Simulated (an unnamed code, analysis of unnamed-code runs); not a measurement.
**Charge state 0 of P_B in BP (F-43m)**

Aim: the structure, spin and electronic states of P_B in BP (F-43m) with charge 0. The model is a cell of 64 host atoms with 1 B taken out and 1 P put in.

Main program and level: unnamed code; plane-wave PAW DFT, LDA; relaxation and single points of a defect supercell.

### 1. The starting structure

The cell holds 64 atoms: 31 B and 33 P. Cell: a = 8.981 Å, b = 8.981 Å, c = 8.981 Å, α = 90.0°, β = 90.0°, γ = 90.0°. It derives from BP (space group F-43m). Nearest the centre at fractional (0.500, 0.500, 0.500): P57 at 0.00 Å, P8 at 1.94 Å, P53 at 1.94 Å, P31 at 1.94 Å, P46 at 1.94 Å, B27 at 3.18 Å, B19 at 3.18 Å, B12 at 3.18 Å.

Screening for the image-charge correction: ε∞ = 9.30, ε0 = 9.45, computed on the host (DFPT, PBEsol, on the LDA cell), and a cell off the functional's own equilibrium shifts the ionic part.

The cell's shortest repeat is 9.0 Å.

### 2. Geometry, LDA

Random displacements of about 0.05 Å break the site symmetry at the start, so that the relaxation can reach a distorted minimum if there is one. Forces are taken at the zone centre alone.

Input file q0.relax_smeared/input.yaml:

```yaml
crystal:
  lattice:
    - [8.98063008, 0.0, 0.0]
    - [0.0, 0.0, -8.98063008]
    - [0.0, 8.98063008, 0.0]
  atoms:
    - { symbol: B, position: [0.0, 0.0, 0.0] }
    - { symbol: B, position: [0.0, 0.25, 0.25] }
    - { symbol: B, position: [0.25, 0.0, 0.25] }
    - { symbol: B, position: [0.25, 0.25, 0.0] }
    - { symbol: P, position: [0.125, 0.125, 0.375] }
    - { symbol: P, position: [0.125, 0.375, 0.125] }
    - { symbol: P, position: [0.375, 0.125, 0.125] }
    - { symbol: P, position: [0.375, 0.375, 0.375] }
    - { symbol: B, position: [0.0, 0.0, 0.5] }
    - { symbol: B, position: [0.0, 0.25, 0.75] }
    - { symbol: B, position: [0.25, 0.0, 0.75] }
    - { symbol: B, position: [0.25, 0.25, 0.5] }
    - { symbol: P, position: [0.125, 0.125, 0.875] }
    - { symbol: P, position: [0.125, 0.375, 0.625] }
    - { symbol: P, position: [0.375, 0.125, 0.625] }
    - { symbol: P, position: [0.375, 0.375, 0.875] }
    - { symbol: B, position: [0.0, 0.5, 0.0] }
    - { symbol: B, position: [0.0, 0.75, 0.25] }
    - { symbol: B, position: [0.25, 0.5, 0.25] }
    - { symbol: B, position: [0.25, 0.75, 0.0] }
    - { symbol: P, position: [0.125, 0.625, 0.375] }
    - { symbol: P, position: [0.125, 0.875, 0.125] }
    - { symbol: P, position: [0.375, 0.625, 0.125] }
    - { symbol: P, position: [0.375, 0.875, 0.375] }
    - { symbol: B, position: [0.0, 0.5, 0.5] }
    - { symbol: B, position: [0.0, 0.75, 0.75] }
    - { symbol: B, position: [0.25, 0.5, 0.75] }
    - { symbol: B, position: [0.25, 0.75, 0.5] }
    - { symbol: P, position: [0.125, 0.625, 0.875] }
    - { symbol: P, position: [0.125, 0.875, 0.625] }
    - { symbol: P, position: [0.375, 0.625, 0.625] }
    - { symbol: P, position: [0.375, 0.875, 0.875] }
    - { symbol: B, position: [0.5, 0.0, 0.0] }
    - { symbol: B, position: [0.5, 0.25, 0.25] }
    - { symbol: B, position: [0.75, 0.0, 0.25] }
    - { symbol: B, position: [0.75, 0.25, 0.0] }
    - { symbol: P, position: [0.625, 0.125, 0.375] }
    - { symbol: P, position: [0.625, 0.375, 0.125] }
    - { symbol: P, position: [0.875, 0.125, 0.125] }
    - { symbol: P, position: [0.875, 0.375, 0.375] }
    - { symbol: B, position: [0.5, 0.0, 0.5] }
    - { symbol: B, position: [0.5, 0.25, 0.75] }
    - { symbol: B, position: [0.75, 0.0, 0.75] }
    - { symbol: B, position: [0.75, 0.25, 0.5] }
    - { symbol: P, position: [0.625, 0.125, 0.875] }
    - { symbol: P, position: [0.625, 0.375, 0.625] }
    - { symbol: P, position: [0.875, 0.125, 0.625] }
    - { symbol: P, position: [0.875, 0.375, 0.875] }
    - { symbol: B, position: [0.5, 0.5, 0.0] }
    - { symbol: B, position: [0.5, 0.75, 0.25] }
    - { symbol: B, position: [0.75, 0.5, 0.25] }
    - { symbol: B, position: [0.75, 0.75, 0.0] }
    - { symbol: P, position: [0.625, 0.625, 0.375] }
    - { symbol: P, position: [0.625, 0.875, 0.125] }
    - { symbol: P, position: [0.875, 0.625, 0.125] }
    - { symbol: P, position: [0.875, 0.875, 0.375] }
    - { symbol: P, position: [0.5, 0.5, 0.5] }
    - { symbol: B, position: [0.5, 0.75, 0.75] }
    - { symbol: B, position: [0.75, 0.5, 0.75] }
    - { symbol: B, position: [0.75, 0.75, 0.5] }
    - { symbol: P, position: [0.625, 0.625, 0.875] }
    - { symbol: P, position: [0.625, 0.875, 0.625] }
    - { symbol: P, position: [0.875, 0.625, 0.625] }
    - { symbol: P, position: [0.875, 0.875, 0.875] }
  host:
    repeats: [2, 2, 2]
    atoms:
      - { symbol: B, position: [0.0, 0.0, 0.0] }
      - { symbol: B, position: [0.0, 0.5, 0.5] }
      # ... 6 more atoms of the perfect host
basis:
  ecutwfc: 420
  xc_grid: 2
hamiltonian:
  xc: lda
kpoints:
  mp_grid: { grid: [1, 1, 1] }
scf:
  occupations: { method: fermi_dirac, width: 0.01 }
  max_iter: 80
output:
  forces: true
  charged_corrections:
    epsilon: 9.3
    static_epsilon: 9.45
    defect_position: [0.5, 0.5, 0.5]
relax:
  f_tol: 0.01
  max_steps: 80
  random_displacement: { amplitude: 0.05, seed: 1360 }
checkpoint:
  write: "../q0.relax_smeared.run"
  compress: false
  write_wavefunctions: true
  write_every: 100000
```

Launch:

```bash
$ dft run input.yaml --threads 4 --pin off --max-ram 7536MiB --backend cpu --events-out ev --progress --plain --runs-dir out
```

Numbers of over 12 decimals in the logs are rounded to 6 here.

Log:

```text
[... repeated set-up lines and file paths are left out, and long positions are rounded to six places ...]
Engine: dft, aarch64-unknown-linux-gnu
Pseudopotentials: kind: paw
Pseudopotential: B, paw, valence charge 3, recommended cutoff 420 eV (normal), B.paw
Pseudopotential: P, paw, valence charge 5, recommended cutoff 420 eV (normal), P.paw
Functional definition: SPW92
  exchange = slater_x
  correlation = pw_c
Crystal: 64 atoms, lattice volume = 724.303 Å³
Basis set: ecut = 420 eV, 14147 PW (Γ), exchange–correlation on 128×128×128 points (8 copies of the dense FFT grid, shifted against one another)
Bands: 193, of which v1, the nominal top of the filled ones, is band 129 counted from 1 (128 counted from 0)
Symmetry: 1 space group operations
k-points: 1
Non-local potential: B, projectors of the file, l = 0: 2, l = 1: 2, l = 2: 1
Non-local potential: P, projectors of the file, l = 0: 2, l = 1: 2, l = 2: 2
PAW form: soft (Blöchl's): semilocal exchange-correlation on the pseudo side does not see the compensation charge
PAW frozen core: B, regenerated for the run's functional, and the local potential with it (the file was generated under x = pbe(κ = 0.804, μ = 0.219515), c = pbe(β = 0.066725))
PAW frozen core: P, regenerated for the run's functional, and the local potential with it (the file was generated under x = pbe(κ = 0.804, μ = 0.219515), c = pbe(β = 0.066725))
PAW one-centre angular grid: B, 110 points (default); XC on 64 Gauss nodes
PAW one-centre angular grid: P, 110 points (default); XC on 64 Gauss nodes
Initial density: superposition of atomic densities (neutral atoms: chi_scale 0, normalization atom), corrected by the library's trained network
Initial wavefunctions: pseudopotential atomic-orbital guess
Functional: x = slater, c = lda
SCF iter   1: F=—  HF=-28614.784685 eV  |F-HF|=—  |Δ(HF+E_count)|=         —  Δρ=5.81e-3  dr2=3.88e-1  ethr=1.77e-3  ⟨swp⟩=8.0  Hψ=1028  notcnv=0  defer=44
preconditioner: auto → Kerker (q_TF=auto, 2.297 Å⁻¹)  [metal: Δε(μ)=0.015 eV  Ē_g=10.795 eV  σ=0.010 eV  W_gap=0.35  n_scr=146 (ndim 8)  ℏωp=22.2 eV  f_vac=0.000  D(μ)=89.47/eV (n_scr^D=1308)]
SCF iter   2: F=—  HF=-28614.734811 eV  |F-HF|=—  |Δ(HF+E_count)|=   4.99e-2  Δρ=3.89e-3  dr2=1.69e-1  ethr=1.50e-4  ⟨swp⟩=2.0  Hψ=281  notcnv=0  defer=53
SCF iter   3: F=—  HF=-28614.718605 eV  |F-HF|=—  |Δ(HF+E_count)|=   1.62e-2  Δρ=3.54e-3  dr2=1.62e-1  ethr=6.54e-5  ⟨swp⟩=3.0  Hψ=281  notcnv=0  defer=53
SCF iter   4: F=—  HF=-28614.701215 eV  |F-HF|=—  |Δ(HF+E_count)|=   1.74e-2  Δρ=1.06e-3  dr2=2.28e-2  ethr=6.28e-5  ⟨swp⟩=3.0  Hψ=153  notcnv=0  defer=53
SCF iter   5: F=—  HF=-28614.700162 eV  |F-HF|=—  |Δ(HF+E_count)|=   1.05e-3  Δρ=9.24e-4  dr2=1.31e-2  ethr=8.84e-6  ⟨swp⟩=3.0  Hψ=205  notcnv=0  defer=53
SCF iter   6: F=—  HF=-28614.699212 eV  |F-HF|=—  |Δ(HF+E_count)|=   9.50e-4  Δρ=3.20e-4  dr2=1.56e-3  ethr=5.08e-6  ⟨swp⟩=2.0  Hψ=189  notcnv=0  defer=53
SCF iter   7: F=—  HF=-28614.699791 eV  |F-HF|=—  |Δ(HF+E_count)|=   5.79e-4  Δρ=1.27e-4  dr2=2.17e-4  ethr=6.03e-7  ⟨swp⟩=2.0  Hψ=198  notcnv=0  defer=53
SCF iter   8: F=—  HF=-28614.699765 eV  |F-HF|=—  |Δ(HF+E_count)|=   2.59e-5  Δρ=7.15e-5  dr2=7.67e-5  ethr=8.41e-8  ⟨swp⟩=2.0  Hψ=224  notcnv=0  defer=53
SCF iter   9: F=—  HF=-28614.699758 eV  |F-HF|=—  |Δ(HF+E_count)|=   6.74e-6  Δρ=2.70e-5  dr2=1.14e-5  ethr=2.97e-8  ⟨swp⟩=2.0  Hψ=141  notcnv=0  defer=53
SCF iter  10: F=-28614.699758 eV  HF=-28614.699758 eV  |F-HF|=3.87e-7  |Δ(HF+E_count)|=   1.89e-7  Δρ=6.88e-6  dr2=5.62e-7  ethr=9.69e-10  ⟨swp⟩=3.0  Hψ=679  notcnv=0
SCF 1 converged in 10 iterations: F = -28614.699758 eV  dr2 = 5.62e-7
  greatest PAW one-centre occupation: 0.791 electrons in one spin orbital (limit 2), on the P atom at site 56 (counted from 0), in its partial waves of l = 0
relax step   1: F+E_penalty+E_count = -28614.69975781 eV  Δ(F+E_penalty+E_count) = +0.000e0 eV  max|allowed force component| = 3.555e0 eV/Å  Δτ_max = 0.0000 Å  (10 SCF iters, dr2 threshold 2.50e-6 eV, accepted)
[... the SCF cycles and remarks between the steps are left out from here to the last step ...]
relax step   2: F+E_penalty+E_count = -28618.00372565 eV  Δ(F+E_penalty+E_count) = -3.304e0 eV  max|allowed force component| = 1.469e0 eV/Å  Δτ_max = 0.1843 Å  (5 SCF iters, dr2 threshold 1.00e-4 eV, accepted)
relax step   3: F+E_penalty+E_count = -28618.24981272 eV  Δ(F+E_penalty+E_count) = -2.461e-1 eV  max|allowed force component| = 1.165e0 eV/Å  Δτ_max = 0.1945 Å  (5 SCF iters, dr2 threshold 1.00e-4 eV, accepted)
relax step   4: F+E_penalty+E_count = -28618.81076073 eV  Δ(F+E_penalty+E_count) = -5.609e-1 eV  max|allowed force component| = 1.459e-1 eV/Å  Δτ_max = 0.1033 Å  (5 SCF iters, dr2 threshold 1.00e-4 eV, accepted)
relax step   5: F+E_penalty+E_count = -28618.81659486 eV  Δ(F+E_penalty+E_count) = -5.834e-3 eV  max|allowed force component| = 1.685e-2 eV/Å  Δτ_max = 0.0200 Å  (5 SCF iters, dr2 threshold 1.33e-6 eV, accepted)
SCF iter   1: F=—  HF=-28618.816069 eV  |F-HF|=—  |Δ(HF+E_count)|=         —  Δρ=1.00e-4  dr2=8.37e-5  ethr=3.56e-7  ⟨swp⟩=5.0  Hψ=449  notcnv=0  defer=59
SCF iter   2: F=—  HF=-28618.816692 eV  |F-HF|=—  |Δ(HF+E_count)|=   6.23e-4  Δρ=4.91e-5  dr2=1.28e-5  ethr=3.25e-8  ⟨swp⟩=2.0  Hψ=225  notcnv=0  defer=59
SCF iter   3: F=—  HF=-28618.816689 eV  |F-HF|=—  |Δ(HF+E_count)|=   3.67e-6  Δρ=1.06e-5  dr2=5.99e-7  ethr=4.95e-9  ⟨swp⟩=2.0  Hψ=209  notcnv=0  defer=59
SCF iter   4: F=-28618.816689 eV  HF=-28618.816689 eV  |F-HF|=4.15e-9  |Δ(HF+E_count)|=   1.16e-7  Δρ=1.77e-6  dr2=1.90e-8  ethr=3.88e-11  ⟨swp⟩=5.0  Hψ=580  notcnv=0
SCF 6 converged in 4 iterations: F = -28618.816689 eV  dr2 = 1.90e-8
relax step   6: F+E_penalty+E_count = -28618.81668852 eV  Δ(F+E_penalty+E_count) = -9.366e-5 eV  max|allowed force component| = 2.158e-3 eV/Å  Δτ_max = 0.0019 Å  (4 SCF iters, accepted)
NSCF: frozen V_eff on 1 k-points
the band table was solved once a step of the walk had ended and its energy, with any forces and stress, was formed, with the checks that follow a solve (1045 applications of the Hamiltonian). They found nothing against the state; [...]
SCF converged after 4 iterations
Free energy (F): -28618.816689 eV
Harris-Foulkes:  -28618.816689 eV  (|F-HF|=4.15e-9)
Internal energy: -28618.816689 eV  (E = F + TS)
E sigma→0 (E₀):  -28618.816689 eV
Fermi energy:    10.545372 eV
--- Per-component energies (eV) ---
  E_band       = 795.262109
  E_kinetic    = 4022.360133
  E_local      = -2191.952870  (includes V_loc(G=0)·N_el)
  E_nonlocal   = 1529.802158
  E_hartree    = 543.008602
  E_xc         = -3077.760096
  E_vxc        = -3275.741229  (∫ρ·V_xc dr)
  E_paw        = -20077.499181  (= ΣΔE_a)
  E_vpaw       = -375.223272  (= ΣTr[D̂ρ^β])
  E_aug_tail   = -0.000010  (compensation charges beyond the density's cutoff)
  E_ewald      = -9372.068888
  E_core_change = 5.293462  (= ΣΔE_core)
  E_smearing   = -0.000000  (= −TS)
  E_closure    = 0.000000  (closes the sum)
  Σ components = -28618.816689   (vs F -28618.816689, Δ=0.00e0)
--- Forces (eV/Å), atoms counted from 1 ---
  atom   1  B      0.00014183    -0.00031605    -0.00020744
  atom   2  B      0.00001808    -0.00033316    -0.00027255
  [... 5 atoms left out ...]
  atom   8  P     -0.00130324     0.00048948    -0.00057016
  [... 3 atoms left out ...]
  atom  12  B      0.00017385     0.00058305    -0.00034096
  [... 6 atoms left out ...]
  atom  19  B      0.00023775    -0.00033605     0.00070264
  [... 7 atoms left out ...]
  atom  27  B      0.00014686    -0.00001889     0.00004396
  [... 3 atoms left out ...]
  atom  31  P     -0.00169386    -0.00119536    -0.00209221
  [... 10 atoms left out ...]
  atom  42  B     -0.00153559    -0.00085263    -0.00095496
  [... 1 atom left out ...]
  atom  44  B     -0.00064220    -0.00032395    -0.00043885
  [... 1 atom left out ...]
  atom  46  P      0.00055869    -0.00007760    -0.00076686
  [... 6 atoms left out ...]
  atom  53  P     -0.00164003     0.00141018     0.00010323
  [... 3 atoms left out ...]
  atom  57  P      0.00113316     0.00007766     0.00068325
  [... 7 atoms left out ...]
  max |Σ_I F_I| component: 3.04e-5 eV/Å
--- Band table (eV) ---
  k-point 0: bands = ["-6.2248", "-4.9924", "-4.6679", "-4.6678", [... 185 left out ...] "16.1380", "16.1380", "16.2033", "16.2033"]
--- Relaxed structure (6 steps of the walk, 6 accepted, 0 SCFs on fresh bases) ---
  F+E_penalty+E_count = -28618.81668852 eV   max|allowed force component| = 2.158e-3 eV/Å
  atoms:
    - { symbol: B, position: [-0.000106, 3.194890352939778e-5, -0.000314] }
    - { symbol: B, position: [-0.000185, 0.250123, 0.249781] }
    [... 5 atoms left out ...]
    - { symbol: P, position: [0.358186, 0.358311, 0.357959] }
    [... 3 atoms left out ...]
    - { symbol: B, position: [0.247131, 0.247264, 0.500738] }
    [... 6 atoms left out ...]
    - { symbol: B, position: [0.247131, 0.501096, 0.246915] }
    [... 7 atoms left out ...]
    - { symbol: B, position: [0.247124, 0.498966, 0.752452] }
    [... 3 atoms left out ...]
    - { symbol: P, position: [0.358190, 0.641729, 0.641400] }
    [... 10 atoms left out ...]
    - { symbol: B, position: [0.498835, 0.247254, 0.752454] }
    [... 1 atom left out ...]
    - { symbol: B, position: [0.752664, 0.247266, 0.498621] }
    [... 1 atom left out ...]
    - { symbol: P, position: [0.641602, 0.358310, 0.641400] }
    [... 6 atoms left out ...]
    - { symbol: P, position: [0.641636, 0.641770, 0.357951] }
    [... 3 atoms left out ...]
    - { symbol: P, position: [0.499902, 0.500037, 0.499670] }
    [... 7 atoms left out ...]
```

Wall time 18 s (4 threads of Arm Neoverse V1, shared host); peak memory 0.71 GiB.

Step by step:

```csv
step,energy less that of the first step (eV),largest force component (eV/Å)
1,0.0000,3.5545
2,-3.3040,1.4688
3,-3.5501,1.1649
4,-4.1110,0.1459
5,-4.1168,0.0168
6,-4.1169,0.0022
```

The atoms that moved most (Å, from the sites as typed, ahead of the random displacement, the mean shift of all atoms taken out):

```csv
atom,dx,dy,dz,length
P53,0.150,-0.150,-0.150,0.260
P8,-0.150,-0.150,0.150,0.260
P46,0.150,0.150,0.150,0.260
P31,-0.150,0.150,-0.150,0.260
B60,0.025,0.010,-0.025,0.037
B42,-0.010,0.025,0.025,0.037
B27,-0.025,0.025,0.010,0.036
B34,0.010,-0.025,0.025,0.036
```

The largest force component ends at 0.0022 eV/Å, within the tolerance of 0.01 eV/Å. The energy fell by 4.12 eV, counted from the randomly displaced start.

Neighbours of P57 at the end:

| atom | distance (Å) |
| --- | --- |
| P31 | 2.204 |
| P8 | 2.204 |
| P46 | 2.204 |
| P53 | 2.205 |
| B51 | 3.210 |
| B50 | 3.210 |
| B28 | 3.210 |
| B19 | 3.210 |
| B58 | 3.210 |
| B44 | 3.210 |
| B59 | 3.210 |
| B34 | 3.210 |
| B12 | 3.210 |
| B60 | 3.210 |
| B27 | 3.210 |
| B42 | 3.210 |

[end of part 1 of 2]

[Logs are printed without paths, hosts, clocks, repeated set-up lines and the standing remarks that a program may print on its own settings, such as how far it seeks lower states.]

[Hosts, paths, dates, database ids (printed as entryN), source tags and the programs' standing remarks are cut or masked in the printed files.]

[A defect's name tells the site on which it was built; relaxed atoms can leave that site.]

[For some hosts the program warned that the k-mesh of the response run may be too coarse for force constants and the static dielectric constant; such warnings are not shown here.]
